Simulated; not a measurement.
System: WO3 (P4/ncc).

```xyz
16
Lattice="5.2885 0.0000 0.0000 0.0000 5.2885 0.0000 0.0000 0.0000 7.8626" Properties=species:S:1:pos:R:3 pbc="T T T"
W     2.6442    0.0000    2.2173
W     0.0000    2.6442    1.7140
W     0.0000    2.6442    5.6453
W     2.6442    0.0000    6.1486
O     1.1695    4.1190    1.9656
O     3.8137    3.8137    1.9656
O     4.1190    1.1695    1.9656
O     1.4748    1.4748    1.9656
O     1.4748    3.8137    5.8969
O     4.1190    4.1190    5.8969
O     3.8137    1.4748    5.8969
O     1.1695    1.1695    5.8969
O     2.6442    0.0000    0.0416
O     0.0000    2.6442    3.8897
O     0.0000    2.6442    7.8210
O     2.6442    0.0000    3.9729
```

Geometry: measured cell, ions relaxed with PBEsol. The runs that relaxed it are not among those shown. Spin-orbit coupling is left out unless a run names it. PAW set soft_2, made with PBE.

Gaps computed with an electronic-structure code without a self-energy: LDA 0.79 eV, PBEsol 0.83 eV, PBEsol+SOC 0.79 eV, HSE06 2.02 eV and PBE0 2.75 eV.

Question: Estimate the G0W0@PBEsol gap with 4×4×2 mesh, 1010 empty bands, screening to 160 eV, default PAW files.

About 1.75 eV: on its mesh the run moves the gap from 0.83 eV by +0.92 eV. Among the scalar-relativistic levels given, HSE06 is nearest (+0.27 eV). Spin-orbit coupling is not in that value; its −0.05 eV at the PBEsol level would bring it to about 1.70 eV. Bands and cutoff are finite, so the gap is not at the basis limit. The miss can reach some tenths of an eV and take either sign; the mesh is an error of its own. The 4×4×2 mesh is coarse for this cell (its supercell is 16 Å along the shortest edge). The RPA ε∞ on it, from the PBEsol start, is 4.97 and 9.12; such meshes misread the long-range screening, most where the gap is narrow. The many-body steps are scalar-relativistic: spin-orbit coupling is not in them.

Measured cost of this study's runs, whether or not they are used above (WO3, 16 atoms, cutoff 420 eV), all on 1 × NVIDIA H100 80GB HBM3 (shared by up to 6 runs) with 3 threads of AMD EPYC 7R13 (Zen 3), shared host:

| run | level | k-mesh | empty bands | screening cutoff | frequencies | wall time |
| --- | --- | --- | --- | --- | --- | --- |
| SCF and bands | PBEsol | 4×4×4 | – | – | – | 11 s |
| G0W0 | PBEsol | 4×4×2 | 1010 | 160 eV | contour deformation | 1.9 min |
| SCF and bands | HSE06 | 4×4×2 | – | – | – | 53 s |
| SCF and bands | PBEsol, spin-orbit | 4×4×4 | – | – | – | 12 s |
| SCF and bands | PBE0 | 4×4×2 | – | – | – | 50 s |
| SCF and bands | LDA | 4×4×4 | – | – | – | 7.1 s |

[Paths, hosts, dates, memory and timing lines, banners, echoed tables and standing remarks are left out of the program output.]

[Logs are printed without paths, hosts, clocks, repeated set-up lines and the standing remarks that a program may print on its own settings, such as how far it seeks lower states.]

[Runs of the session that timed out or met a known fault of the program may be left out.]

[Cells called generated may have been cut or substituted from an entry of the Crystallography Open Database or the Materials Project.]

[Hosts, paths, dates, database ids (printed as entryN), source tags and the programs' standing remarks are cut or masked in the printed files.]
